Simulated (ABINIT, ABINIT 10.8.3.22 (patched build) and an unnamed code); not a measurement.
# AlAs (F-43m): Bethe-Salpeter spectra with ABINIT

Wanted: excitons and ε₂ of AlAs (F-43m), with cost.

Method: LDA and many-body steps on it, plane waves, in ABINIT 10.8.3.22 (patched build) and the unnamed code.

## 1. The starting structure

The structure is cubic, space group F-43m (No. 216). Conventional cell: a = 5.661 Å, b = 5.661 Å, c = 5.661 Å, α = 90.00°, β = 90.00°, γ = 90.00°. Al has 4 As at 2.45 Å nearest. As has 4 Al at 2.45 Å nearest. Farther neighbours are not listed.

The cell and positions come from the Crystallography Open Database and are kept as given unless a step says otherwise.

## 2. Empty states on the mesh, 4×4×4 mesh, 35 bands

This step: ABINIT 10.8.3.22 (patched build); DFT, LDA, plane waves, norm-conserving pseudopotentials.

The sums over transitions need many empty states on a uniform mesh; this step solves for them.

run.abi reads:

```
acell 3*1.0 Angstrom
rprim 
  0.000000000000 2.830400000000 2.830400000000
  2.830400000000 0.000000000000 2.830400000000
  2.830400000000 2.830400000000 -0.000000000000
ntypat 2
znucl 13 33
natom 2
typat 1 2
xred 
  0.000000000000 0.000000000000 0.000000000000
  0.250000000000 0.250000000000 0.250000000000
pp_dirpath "pseudos"
pseudos "Al.upf, As.upf"
ecut 34
ngkpt 4 4 4
nshiftk 1
shiftk 0 0 0
kptopt 1
chksymbreak 0
iscf -2
irdden 1
istwfk *1
nband 35
nbdbuf 4
tolwfr 1e-09
nstep 60
prtvol 0
indata_prefix "in"
outdata_prefix "out"
tmpdata_prefix "tmp"
```

Command:

```console
> abinit run.abi > log
```

Numbers of over 12 decimals in the logs are rounded to 6 here.

What it wrote:

```text
.Version 10.8.3.22 of ABINIT. v10.8.2 released Aug 2026.

 Symmetries : space group F-4 3 m (#216); Bravais cF (face-center cubic)
[... echo of the input left out ...]
== DATASET  1 ==================================================================
-   mpi_nproc: 1, omp_nthreads: -1 (-1 if OMP is not activated)

--- !DatasetInfo
iteration_state: {dtset: 1, }
dimensions: {natom: 2, nkpt: 8, mband: 35, nsppol: 1, nspinor: 1, nspden: 1, mpw: 2914, }
cutoff_energies: {ecut:  34.0, pawecutdg:  -1.0, }
[...]
0.55365    0.55365    0.55365    0.67473    1.00268    1.00268    1.00268    1.07847
   1.07847    1.08481    1.08481    1.08481    1.15177    1.15177    1.15177    1.44123
   1.46708    1.46722    1.46840
 prteigrs : prtvol=0 or 1, do not print more k-points.

== END DATASET(S) ==============================================================
================================================================================

 -outvars: echo values of variables after computation  --------
            nband          35
             nkpt           8
          spgroup         216
 [... the other variables as echoed above ...]

 Calculation completed.
```

Wall time 13 s (1 MPI rank of Arm Neoverse V2, shared host); peak memory 0.07 GiB.

This step gave:

```yaml
gap: 1.351 eV
k_of_the_valence_top: 0, 0, 0
k_of_the_conduction_bottom: 0.5, 0.5, 0
least_direct_gap: 1.835 eV
k_points_computed: 8
lowest_point_of_the_top_converged_band_above_the_valence_top: 26.70 eV
```

On this mesh the gap is 1.351 eV.

The density comes from a self-consistent run that is not shown.

## 3. Screening, 4×4×4 mesh, 31 bands, screening to 98 eV

The RPA dielectric matrix is built and inverted for each q.

This step: RPA screening on LDA, plane waves, norm-conserving pseudopotentials.

run.abi, as its differences from that of step 2:

```diff
@@ -20,10 +20,11 @@
 chksymbreak 0
-iscf -2
-irdden 1
 istwfk *1
-nband 35
-nbdbuf 4
-tolwfr 1e-09
-nstep 60
-prtvol 0
+occopt 1
+irdwfk 1
+optdriver 3
+nband 31
+ecuteps 3.6
+inclvkb 2
+awtr 1
+symchi 1
 indata_prefix "in"
```

Command:

```console
> abinit run.abi > log
```

What it wrote:

```text
.Version 10.8.3.22 of ABINIT. v10.8.2 released Aug 2026.

 Symmetries : space group F-4 3 m (#216); Bravais cF (face-center cubic)
[... echo of the input left out ...]
== DATASET  1 ==================================================================
-   mpi_nproc: 1, omp_nthreads: -1 (-1 if OMP is not activated)

--- !DatasetInfo
iteration_state: {dtset: 1, }
dimensions: {natom: 2, nkpt: 8, mband: 31, nsppol: 1, nspinor: 1, nspden: 1, mpw: 2914, }
cutoff_energies: {ecut:  34.0, pawecutdg:  -1.0, }
[...]
--------------------------------------------------------------------------------
[... chi0 elements left out ...]
 For q-point:  0.000010 0.000020 0.000030
  dielectric constant =  15.6066
  dielectric constant without local fields =  17.5315

  Average fulfillment of the sum rule on Im[epsilon] for q-point    1 :     31.46  [%]
[... wings left out ...]
  q-point number  2        q = ( 0.250000, 0.000000, 0.000000) [r.l.u.]
--------------------------------------------------------------------------------
[... chi0 elements left out ...]
  Average fulfillment of the sum rule on Im[epsilon] for q-point    2 :     45.26  [%]

 [... 6 further q-points ...]
```

Elapsed: 10 s, on 1 MPI rank; peak memory 0.15 GiB.

This step gave:

```yaml
eps_infinity_with_local_fields_on_this_mesh_along_the_program_s_q_direction: 15.61
the_same_without_local_fields: 17.53
plasma_frequency: 23.39 eV
plane_waves_in_the_screening_matrix: 113
```

Local fields lower ε∞ by 11 %. On a Γ-centred mesh this coarse the value itself is usually too large, while a short band sum pulls it down.

## 4. Self-energy, 4×4×4 mesh, 31 bands, screening to 98 eV

The self-energy is evaluated for the states that the input lists, and the levels follow from it, in one-shot runs by the linearised quasiparticle equation.

This step: G0W0 on LDA, plane waves, norm-conserving pseudopotentials.

run.abi, as its differences from that of step 3:

```diff
@@ -23,8 +23,17 @@
 irdwfk 1
-optdriver 3
+optdriver 4
 nband 31
+gwcalctyp 0
+ecutsigx 34
+symsigma 1
+nkptgw 2
+kptgw 
+  0.0000000000 0.0000000000 0.0000000000
+  0.5000000000 0.5000000000 0.0000000000
+bdgw 
+  7 13
+  8 11
 ecuteps 3.6
-inclvkb 2
-awtr 1
-symchi 1
+irdscr 1
+ppmodel 1
 indata_prefix "in"
```

Command:

```console
> abinit run.abi > log
```

What it wrote:

```text
.Version 10.8.3.22 of ABINIT. v10.8.2 released Aug 2026.

 Symmetries : space group F-4 3 m (#216); Bravais cF (face-center cubic)
[... echo of the input left out ...]
== DATASET  1 ==================================================================
-   mpi_nproc: 1, omp_nthreads: -1 (-1 if OMP is not activated)

--- !DatasetInfo
iteration_state: {dtset: 1, }
dimensions: {natom: 2, nkpt: 8, mband: 31, nsppol: 1, nspinor: 1, nspden: 1, mpw: 2914, }
cutoff_energies: {ecut:  34.0, pawecutdg:  -1.0, }
[...]
Band     E0 <VxcDFT>   SigX SigC(E0)      Z dSigC/dE  Sig(E)    E-E0       E
[...]
10   5.060  -8.534  -4.576  -3.350   0.802  -0.246  -8.046   0.488   5.548
       11   5.922  -9.156  -5.076  -3.308   0.800  -0.250  -8.538   0.618   6.540

== END DATASET(S) ==============================================================
================================================================================

 -outvars: echo values of variables after computation  --------
           etotal      0.0000000000E+00
            nband          31
             nkpt           8
          spgroup         216
 [... the other variables as echoed above ...]

 Calculation completed.
```

It took 4.4 s on 1 MPI rank; peak memory 0.18 GiB.

This step gave:

| Quantity | Value |
| --- | --- |
| G0W0 gap on the points computed | 2.182 eV |
| starting gap on the mesh | 1.351 eV |
| k of the valence top | 0, 0, 0 |
| k of the conduction bottom | 0.5, 0.5, 0 |
| least direct G0W0 gap on the computed points | 2.868 eV |

The gap on the mesh goes from 1.35 eV to 2.18 eV, a correction of +0.83 eV.

The gap opens by 0.831 eV; the next steps shift the empty bands rigidly by 0.831 eV. The least direct G0W0 gap is 2.868 eV, so this shift leaves the direct transitions −0.20 eV off.

## 5. Excitons

Optical absorption needs the electron-hole interaction, solved here in a basis of vertical transitions on the mesh.

This step: Bethe-Salpeter equation on LDA with a scissors shift, plane waves, norm-conserving pseudopotentials.

run.abi, as its differences from that of step 4:

```diff
@@ -23,17 +23,17 @@
 irdwfk 1
-optdriver 4
-nband 31
-gwcalctyp 0
-ecutsigx 34
-symsigma 1
-nkptgw 2
-kptgw 
-  0.0000000000 0.0000000000 0.0000000000
-  0.5000000000 0.5000000000 0.0000000000
-bdgw 
-  7 13
-  8 11
+optdriver 99
+bs_calctype 1
+mbpt_sciss 0.831 eV
+bs_loband 7
+nband 13
+bs_exchange_term 1
+bs_coulomb_term 11
+bs_coupling 0
+bs_algorithm 1
+bs_freq_mesh 0 9 0.05 eV
+zcut 0.15 eV
 ecuteps 3.6
+ecutwfn 17
+inclvkb 2
 irdscr 1
-ppmodel 1
 indata_prefix "in"
```

Command:

```console
> abinit run.abi > log
```

What it wrote:

```text
.Version 10.8.3.22 of ABINIT. v10.8.2 released Aug 2026.

 Symmetries : space group F-4 3 m (#216); Bravais cF (face-center cubic)
[... echo of the input left out ...]
== DATASET  1 ==================================================================
-   mpi_nproc: 1, omp_nthreads: -1 (-1 if OMP is not activated)

--- !DatasetInfo
iteration_state: {dtset: 1, }
dimensions: {natom: 2, nkpt: 8, mband: 13, nsppol: 1, nspinor: 1, nspden: 1, mpw: 1036, }
cutoff_energies: {ecut:  17.0, pawecutdg:  -1.0, }
electrons: {nelect:   1.80000000E+01, charge:   0.00000000E+00, occopt:   1.00000000E+00, tsmear:   1.00000000E-02, }

 Exciton: Calculation of dielectric properties by solving the Bethe-Salpeter equation
 in frequency domain and reciprocal space on a transitions basis set.
 Based on a program developed by L. Reining, V. Olevano, F. Sottile,
 S. Albrecht, and G. Onida. Incorporated in ABINIT by M. Giantomassi.

.Using double precision arithmetic ; gwpc =  8

[... cell and pseudopotentials left out ...]
--------------------------------------------------------------------------------

 ==== K-mesh for the wavefunctions ====
 Number of points in the irreducible wedge :     8
[... list of points left out ...]
 Together with 24 symmetry operations and time-reversal symmetry
 yields    64 points in the full Brillouin Zone.

 ==== Q-mesh for the screening function ====
 Number of points in the irreducible wedge :     8
[... list of points left out ...]
 Together with 24 symmetry operations and time-reversal symmetry
 yields    64 points in the full Brillouin Zone.

 vcoul_init : cutoff-mode = AUXILIARY_FUNCTION
 q-points for optical limit:   1
     1)      0.000010    0.000020    0.000030
 setmesh: FFT mesh size selected  =    24x   24x   24
          total number of points  =        13824

 ==== Fundamental parameters for the solution of the Bethe-Salpeter equation: ====
 Algorithm: Direct diagonalization.
 Dimension of the v, W matrices,  npweps  = 113
 Cutoff for the wavefunctions,    npwwfn  = 965
 Number of k-points in the IBZ,   nkibz   = 8
 Highest empty band included,     nband   = 13
 === Spin UP ===
 Number of resonant transitions          768
 Lowest occupied state                   7
 Highest occupied state                  9
 Lowest unoccupied state                 10
 Highest unoccupied state                13
 Minimum frequency [eV]           Emin    =   0.00
 Maximum frequency [eV]           Emax    =   9.00
 Frequency step [eV]              dE      =   0.05
 Lorentzian broadening [eV]       eta     =   0.15
 RPA L0 with KS energies and KS wavefunctions
 Scissors operator energy [eV] =          0.83
 Local fields effects (v term) included
 Excitonic effects (W term) included
 Full W_GG' included
 W is read from an external SCR file
 Resonant-only calculation (Hermitian case)

 Calculating epsilon_Macro(q-->0,w), along the following directions:
 q = (  0.982961  0.000000  0.000000) [r.l.u.]
 q = (  0.000000  0.982961  0.000000) [r.l.u.]
 q = (  0.000000  0.000000  0.982961) [r.l.u.]
 q = (  0.000000  0.851269  0.851269) [r.l.u.]
 q = (  0.851269  0.000000  0.851269) [r.l.u.]
 q = (  0.851269  0.851269  0.000000) [r.l.u.]
 Number of electrons calculated from density =   17.6258; Expected =   18.0000
 average of density, n =  0.057594
 r_s =    1.6064
 omega_plasma =   23.1497 [eV]

. Writing resonant excitonic Hamiltonian on file out_BSR; file size=   0.00 [Gb].
 Direct diagonalization of the resonant excitonic Hamiltonian, Matrix size= 768
. Using LAPACK sequential version.
 Excitonic eigenvalues in eV up to n=   32
   2.49051   2.49221   2.49329   3.42868   3.43961   3.44015   3.45858   3.46627
   3.46720   3.49162   3.49370   3.59249   3.59365   3.62037   3.62857   3.62892
   3.63403   3.63954   3.63976   3.64034   3.64120   3.64216   3.64526   3.64598
   3.64718   3.64772   3.64806   4.16406   4.17267   4.17432   4.18658   4.18829

 First excitonic eigenvalue=    2.49 [eV]
 Last  excitonic eigenvalue=   16.33 [eV]

 GW  direct gap       2.67  0.00 [eV]
 EXC direct gap       2.49  0.00 [eV]
 EXC binding energy   0.18  0.00 [eV]

 Excitonic eigenvalues up to the GW energy gap [eV]
  1 (  2.49  0.00)
  2 (  2.49  0.00)
  3 (  2.49  0.00)

 Macroscopic dielectric function:
 omega [eV] <KS_RPA_nlf>  <GW_RPA_nlf>  <BSE>
   0.0000  17.4676   0.0000  14.1482   0.0000  15.6345   0.0000
   0.0500  17.4721   0.0274  14.1502   0.0121  15.6373   0.0173
   0.1000  17.4856   0.0549  14.1563   0.0242  15.6459   0.0347
   0.1500  17.5082   0.0827  14.1663   0.0364  15.6603   0.0522
   0.2000  17.5399   0.1110  14.1804   0.0487  15.6804   0.0699
   0.2500  17.5810   0.1398  14.1985   0.0611  15.7065   0.0877
   0.3000  17.6317   0.1695  14.2208   0.0737  15.7384   0.1059
   0.3500  17.6922   0.2000  14.2473   0.0864  15.7764   0.1244
   0.4000  17.7629   0.2317  14.2780   0.0994  15.8206   0.1433
   0.4500  17.8440   0.2647  14.3130   0.1126  15.8710   0.1627

 Writing KS-RPA macroscopic dielectric function without local fields to file: out_RPA_NLF_MDF
 Writing GW-RPA macroscopic dielectric function without local fields to file: out_GW_NLF_MDF
 Writing EXC Macroscopic dielectric function to file: out_EXC_MDF

== END DATASET(S) ==============================================================
================================================================================

 -outvars: echo values of variables after computation  --------
           etotal      0.0000000000E+00
            nband          13
             nkpt           8
          spgroup         216
 [... the other variables as echoed above ...]

 Calculation completed.
```

Elapsed: 41 s, on 1 MPI rank; peak memory 0.09 GiB.

Numbers from this step:

```yaml
direct_gap_of_the_transition_levels: 2.666 eV
transitions_in_the_window: 768
first_strong_exciton_over_a_fiftieth_of_the_strongest_listed: 2.491 eV
lowest_state: 2.491 eV
binding_of_the_lowest_state_below_the_direct_gap: 0.1753 eV
coulomb_term_of_one_mesh_cell: 0.1837 eV
```

The binding is 0.95 times the screened Coulomb term of one mesh cell (0.18 eV), so it is not shown settled.

The lowest state lies at 2.491 eV, 0.175 eV under the direct gap.

Lines within 3 meV are set at the lowest of them, and the highest group, which the list may cut short, is left out. Lines of the exciton spectrum (strongest = 100):

```tsv
position (eV)	lines merged	oscillator strength, relative
2.490	3	80
3.429	1	68
3.440	2	100
3.459	1	0.1
3.466	2	3.3
3.492	2	15
3.592	2	30
3.620	1	11
```

The ε₂ has structure finer than the step of the table below, so its rows give means over 0.2 eV, whole bins alone (the curve runs from 0 to 9 eV). Peaks (eV: height): BSE 2.50: 24.5, 3.45: 60.2, 4.75: 45.1, 6.05: 14.1; no electron-hole interaction 2.65: 16.4, 3.75: 48.0, 4.95: 60.0, 6.20: 19.4; Kohn-Sham, no shift 1.85: 16.4, 2.95: 48.0, 4.10: 59.3, 5.40: 19.3.

Mean over the three Cartesian directions of q; broadening 0.15 eV; transition window only. Limits: finite bands, cutoff and mesh; exchange with frozen shells missing; no spin-orbit coupling; coarse k mesh; exciton not shown settled in the k mesh. ε₂ against photon energy; means over each step:

```tsv
photon energy (eV)	BSE	no electron-hole interaction	Kohn-Sham, no shift
0.2	0.0703	0.0488	0.111
0.4	0.144	0.0996	0.233
0.6	0.226	0.154	0.377
0.8	0.321	0.216	0.565
1.0	0.437	0.289	0.842
1.2	0.589	0.378	1.32
1.4	0.800	0.494	2.36
1.6	1.12	0.655	5.71
1.8	1.67	0.898	14.2
2.0	2.84	1.32	9.23
2.2	6.23	2.21	5.19
2.4	17.8	4.92	6.22
2.6	17.5	13.3	13.0
2.8	8.40	10.6	35.0
3.0	9.03	5.43	40.5
3.2	19.7	5.87	17.3
3.4	51.0	11.2	12.9
3.6	40.2	30.9	15.6
3.8	16.8	43.2	24.5
4.0	12.0	19.7	44.8
4.2	16.2	12.7	52.8
4.4	23.2	15.3	26.3
4.6	36.2	22.3	11.2
4.8	40.6	40.8	8.01
5.0	22.2	55.2	10.8
5.2	9.75	30.2	13.1
5.4	5.84	12.6	18.1
5.6	6.78	8.02	9.99
5.8	8.44	10.4	4.41
6.0	12.8	12.5	2.72
6.2	9.73	18.1	2.14
6.4	4.43	11.5	1.90
6.6	2.70	4.88	2.72
6.8	1.96	2.90	3.45
7.0	1.63	2.21	1.95
7.2	1.74	1.90	1.41
7.4	2.83	2.51	1.94
7.6	2.37	3.56	2.46
7.8	1.40	2.16	3.18
8.0	1.36	1.43	2.52
8.2	1.96	1.81	2.15
8.4	2.39	2.43	3.02
8.6	2.87	3.06	3.34
8.8	2.19	2.70	2.82
```

## 6. Triplet (no exchange term)

run.abi, as its differences from that of step 5:

```diff
@@ -28,3 +28,3 @@
 nband 13
-bs_exchange_term 1
+bs_exchange_term 0
 bs_coulomb_term 11
@@ -32,3 +32,3 @@
 bs_algorithm 1
-bs_freq_mesh 0 9 0.05 eV
+bs_freq_mesh 0 7 0.05 eV
 zcut 0.15 eV
```

Command:

```console
> abinit run.abi > log
```

What it wrote:

```text
.Version 10.8.3.22 of ABINIT. v10.8.2 released Aug 2026.

 Symmetries : space group F-4 3 m (#216); Bravais cF (face-center cubic)
[... echo of the input left out ...]
== DATASET  1 ==================================================================
-   mpi_nproc: 1, omp_nthreads: -1 (-1 if OMP is not activated)

--- !DatasetInfo
iteration_state: {dtset: 1, }
dimensions: {natom: 2, nkpt: 8, mband: 13, nsppol: 1, nspinor: 1, nspden: 1, mpw: 1036, }
cutoff_energies: {ecut:  17.0, pawecutdg:  -1.0, }
electrons: {nelect:   1.80000000E+01, charge:   0.00000000E+00, occopt:   1.00000000E+00, tsmear:   1.00000000E-02, }

 Exciton: Calculation of dielectric properties by solving the Bethe-Salpeter equation
 in frequency domain and reciprocal space on a transitions basis set.
 Based on a program developed by L. Reining, V. Olevano, F. Sottile,
 S. Albrecht, and G. Onida. Incorporated in ABINIT by M. Giantomassi.

.Using double precision arithmetic ; gwpc =  8

[... cell and pseudopotentials left out ...]
--------------------------------------------------------------------------------

 ==== K-mesh for the wavefunctions ====
 Number of points in the irreducible wedge :     8
[... list of points left out ...]
 Together with 24 symmetry operations and time-reversal symmetry
 yields    64 points in the full Brillouin Zone.

 ==== Q-mesh for the screening function ====
 Number of points in the irreducible wedge :     8
[... list of points left out ...]
 Together with 24 symmetry operations and time-reversal symmetry
 yields    64 points in the full Brillouin Zone.

 vcoul_init : cutoff-mode = AUXILIARY_FUNCTION
 q-points for optical limit:   1
     1)      0.000010    0.000020    0.000030
 setmesh: FFT mesh size selected  =    24x   24x   24
[...]
q = (  0.851269  0.851269  0.000000) [r.l.u.]
 Number of electrons calculated from density =   17.6258; Expected =   18.0000
 average of density, n =  0.057594
 r_s =    1.6064
 omega_plasma =   23.1497 [eV]

. Writing resonant excitonic Hamiltonian on file out_BSR; file size=   0.00 [Gb].
 Direct diagonalization of the resonant excitonic Hamiltonian, Matrix size= 768
. Using LAPACK sequential version.
 Excitonic eigenvalues in eV up to n=   32
   2.46222   2.46436   2.46545   3.35626   3.37657   3.37739   3.43679   3.44396
   3.44482   3.47673   3.47862   3.57245   3.57352   3.61029   3.62056   3.62088
   3.62798   3.63056   3.63090   3.63835   3.63925   3.64023   3.64433   3.64498
   3.64562   3.64677   3.64733   4.14488   4.14730   4.15042   4.15384   4.17364

 First excitonic eigenvalue=    2.46 [eV]
 Last  excitonic eigenvalue=   16.30 [eV]

 GW  direct gap       2.67  0.00 [eV]
 EXC direct gap       2.46  0.00 [eV]
 EXC binding energy   0.20  0.00 [eV]

 Excitonic eigenvalues up to the GW energy gap [eV]
  1 (  2.46  0.00)
  2 (  2.46  0.00)
  3 (  2.47  0.00)

 Macroscopic dielectric function:
 omega [eV] <KS_RPA_nlf>  <GW_RPA_nlf>  <BSE>
   0.0000  17.4676   0.0000  14.1482   0.0000  16.7369   0.0000
   0.0500  17.4721   0.0274  14.1502   0.0121  16.7402   0.0202
   0.1000  17.4856   0.0549  14.1563   0.0242  16.7503   0.0406
[...]
0.4000  17.7629   0.2317  14.2780   0.0994  16.9543   0.1676
   0.4500  17.8440   0.2647  14.3130   0.1126  17.0133   0.1904

 Writing KS-RPA macroscopic dielectric function without local fields to file: out_RPA_NLF_MDF
 Writing GW-RPA macroscopic dielectric function without local fields to file: out_GW_NLF_MDF
 Writing EXC Macroscopic dielectric function to file: out_EXC_MDF

== END DATASET(S) ==============================================================
================================================================================

 -outvars: echo values of variables after computation  --------
           etotal      0.0000000000E+00
            nband          13
             nkpt           8
          spgroup         216
 [... the other variables as echoed above ...]

 Calculation completed.
```

The job ended after 40 s (1 MPI rank; peak memory 0.09 GiB).

The lowest triplet lies at 2.462 eV; without spin-orbit coupling triplets are dark, so no spectrum is read.

(Continued in part 2 of 3.)

[Paths, hosts, dates, memory and timing lines, banners, echoed tables and standing remarks are left out of the program output.]

[Logs are printed without paths, hosts, clocks, repeated set-up lines and the standing remarks that a program may print on its own settings, such as how far it seeks lower states.]

[Runs of the session that timed out or met a known fault of the program may be left out.]

[Hosts, paths, dates, database ids (printed as entryN), source tags and the programs' standing remarks are cut or masked in the printed files.]

[G0W0 gaps are taken among the corrected bands and points alone; a level outside them can change the order at an edge.]

[Where the unnamed code stands beside ABINIT at settings called matched, ABINIT's density can come from a denser mesh and the files from another edition; pairs whose starting gaps differed by over 0.03 eV were left out, so agreement reads better than it is.]
